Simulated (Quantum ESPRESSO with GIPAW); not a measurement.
# Solid-state NMR of LiNbF6 by GIPAW, part 2 of 2

Wanted: NMR shieldings for each site of LiNbF6.

Quantum ESPRESSO with GIPAW; PBEsol.

So far. Step 2 (The SCF step): It converged in 15 cycles to an estimated accuracy of 4e-11 Ry, on 6 irreducible k-points.

### 3. GIPAW: job nmr (continued)

Level of this step: DFT, PBEsol, plane-wave PAW (pslibrary 1.0.0 recipes), scalar-relativistic, GIPAW shieldings (Quantum ESPRESSO with GIPAW).

The f-sum rule is met to 0.020 of 52.6 (0.04 %). Converged shieldings require that this miss be small, but a small miss does not prove them. gipaw.x warns that with these symmetry operations the susceptibility and the shape term are unreliable; the other terms are not touched. This build smooths some augmentation functions of the files as it reads them, which, it says, moves results; by how much was not measured here.

From the symmetric part of each tensor, with principal values σ11 ≤ σ22 ≤ σ33: σ_iso is their mean, the span is σ33 − σ11 and the skew 3(σ_iso − σ22)/span. (gipaw.x prints an anisotropy in another convention.)

| site | atom no. | atoms in cell | σ_iso (ppm) | span (ppm) | skew |
| --- | --- | --- | --- | --- | --- |
| Nb | 1 | 1 | 758 | 24 | 1.00 |
| F | 2 | 6 | 14.2 | 378.4 | 0.97 |
| Li | 8 | 1 | 85.91 | 0.99 | 1.00 |

The macroscopic shape term is switched off. For a spherical sample the valence susceptibility of this run would add about 4 ppm to every site, a rough estimate, since the susceptibility converges slowly and lacks part of the PAW terms, above all in hexagonal and trigonal cells. Differences within the crystal don't depend on it, but shieldings of different compounds can't be compared to better than a few ppm without it.

An axis of order three or more runs through Nb and Li, so two principal values coincide and the skew is ±1. In this run the largest span is that of F (site symmetry 1), with principal values -114.0, -107.9 and 264.4 ppm.

How the isotropic values are made up (ppm). The core part is that of the free atom's core; bare is the current of the smooth valence states; the last two are what the PAW spheres add to the diamagnetic and the paramagnetic current:

| site | core | bare | reconstruction, dia | reconstruction, para |
| --- | --- | --- | --- | --- |
| Nb | 3780.8 | -114.3 | -16.6 | -2891.6 |
| F | 305.8 | 38.6 | 43.0 | -373.3 |
| Li | 0.0 | 16.8 | 70.5 | -1.4 |

7Li and 93Nb also have a quadrupolar coupling here. It is not given: on PAW files the efg job of this gipaw.x leaves out the augmentation charge of neighbouring atoms and can miss by tens of per cent.

### 4. NMR parameters by site

A shielding is counted from the bare nucleus and a shift from a reference compound, with the opposite sign. Here the reference is a mean over several measured solids, with the slope held at one.

Shifts follow from reference lines fitted to measured solids with this functional and these files. 7Li: δ = (87.45 − σ), zero at aqueous Li+, fitted to 8 measured values, from Li2CO3, Li2O, Li2S, Li2Si2O5, LiBr, LiCl, LiF and LiPF6, with a scatter of 0.96 ppm r.m.s., with σ taken with the shape term of a sphere (3.8 ppm here). Kinds of site that fitted badly were split off after the misses were seen, so the scatter is that of the points kept.

Covalently bonded atoms count as neighbours within 1.18 times the sum of their radii. Otherwise a cation's neighbours lie within 1.2 times its shortest bond (1.3 for large cations, each anion's radius taken off where they differ), and an anion's are the cations that count it.

| site | atom no. | atoms in cell | surroundings | bonds (Å) | δ_iso (ppm) |
| --- | --- | --- | --- | --- | --- |
| Nb | 1 | 1 | NbF6 | 1.905 | - |
| F | 2 | 6 | bound to NbLi | 1.90 to 2.00 | - |
| Li | 8 | 1 | LiF6 | 1.997 | -2.23 |

Simulated spectrum: 19F MAS at 25 kHz, 9.4 T (376.7 MHz), lines broadened by 2 ppm; the axis counts ppm from the isotropic position of F, as −Δσ; rigid lattice, with dipolar and J couplings left out. Its lines over 1.5 % of the strongest:

| offset (ppm) | area |
| --- | --- |
| 199.1 | 0.05 |
| 132.7 | 0.37 |
| 66.4 | 1.00 |
| 0.0 | 0.50 |
| -66.4 | 0.22 |
| -132.7 | 0.44 |
| -199.1 | 0.16 |
| -265.4 | 0.06 |

Spinning sidebands lie 66.4 ppm apart.

### 5. What the settings change

Each row names what was changed: the structure as given shows what the relaxation did; another mesh tests the sampling of the zone; another cutoff tests the basis.

Changes of σ_iso (ppm) against the run above (PBEsol, cutoffs 55 and 330 Ry, mesh 3×3×3, 13 min). Times are CPU times of pw.x and gipaw.x together, on 4 MPI ranks of Arm Neoverse V1, shared host; on a shared host they are rough.

| run | CPU time | f-sum miss | Nb | F | Li |
| --- | --- | --- | --- | --- | --- |
| structure as given | 13 min | 0.020 | -76.1 | -17.8 | +0.04 |
| mesh 4×4×4 | 30 min | 0.015 | +0.1 | +0.1 | +0.02 |
| cutoffs 70 and 420 Ry | 18 min | 0.0081 | +12.3 | +0.3 | -0.00 |

The largest move is -76.1 ppm, on Nb, from structure as given.

### 6. A run with a fault

For contrast, the same job on a spoilt input.

The input, scf.in:

```
&control
  calculation = 'scf'
  prefix = 'x'
  outdir = './tmp/'
  pseudo_dir = './'
/
&system
  ibrav = 0
  nat = 8
  ntyp = 3
  ecutwfc = 55
  ecutrho = 330
  nbnd = 29
/
&electrons
  conv_thr = 1.0d-10
  mixing_beta = 0.7
  electron_maxstep = 100
/
ATOMIC_SPECIES
  Nb 92.906 Nb.pbesol-spn-kjpaw_psl.1.0.0-gipaw.UPF
  F 18.998 F.pbesol-n-kjpaw_psl.1.0.0-gipaw.UPF
  Li 6.940 Li.pbesol-sl-kjpaw_psl.1.0.0-gipaw.UPF
CELL_PARAMETERS angstrom
  2.55731737 1.47646787 4.55700324
  -2.55731737 1.47646787 4.55700324
  0.00000000 -2.95293574 4.55700324
ATOMIC_POSITIONS crystal
  Nb 0.00000000 0.00000000 -0.00000000
  F 0.35538115 0.75532395 0.13182825
  F 0.13182825 0.35538115 0.75532395
  F 0.75532395 0.13182825 0.35538115
  F 0.64461885 0.24467605 0.86817175
  F 0.86817175 0.64461885 0.24467605
  F 0.24467605 0.86817175 0.64461885
  Li 0.50000000 0.50000000 0.50000000
K_POINTS auto
  3 3 3 0 0 0
```

Command:

```console
$ mpirun -np 4 pw.x -nk 4 -in scf.in > scf.out
```

Output:

```text
WARNING: unknown option AUTO: the k points are taken in units of 2 pi/alat (tpiba)

     Error in routine card_kpoints:
      end of file while reading tpiba k points

     stopping ...
```

Run time: 0.5 s. Hardware: 4 MPI ranks of Arm Neoverse V1, shared host; peak memory 0.19 GiB.

The program stopped with an error: Error in routine card_kpoints: end of file while reading tpiba k points. The fault: a misspelt key. 

### 7. Results

```json
{
 "7Li shift": "-2.23 ppm",
 "19F shielding without shape term": "14.2 ppm",
 "93Nb shielding without shape term": "758 ppm"
}
```

In words: 7Li has one site (LiF6), with isotropic shift -2.23 ppm. Going to mesh 4×4×4 changes no isotropic shielding by more than 0.14 ppm, so the main run is converged in that respect. Going to cutoffs 70 and 420 Ry changes no isotropic shielding by more than 12.3 ppm, a first measure of the error left in that respect. The scalar-relativistic files are used with non-relativistic response operators, which weighs most on the heavy atoms' own shieldings. This build of gipaw.x prints that it is not audited and that its numbers are no references by themselves. It also reports spline_ps as false although the input sets it; why was not traced. The sphere term behind these shifts is unreliable in hexagonal and trigonal cells, by up to a few ppm.

[Banner, clock, file and message-heading lines were taken out of the pw.x and gipaw.x logs.]

[Logs are printed without paths, hosts, clocks, repeated set-up lines and the standing remarks that a program may print on its own settings, such as how far it seeks lower states.]

[Hosts, paths, dates, database ids (printed as entryN), source tags and the programs' standing remarks are cut or masked in the printed files.]

[Where no reference line passes its bar on scatter, no shift is given, so a measured shift of this compound may stand uncompared.]

[This study's Quantum ESPRESSO runs used a patched development version (8.0dev).]
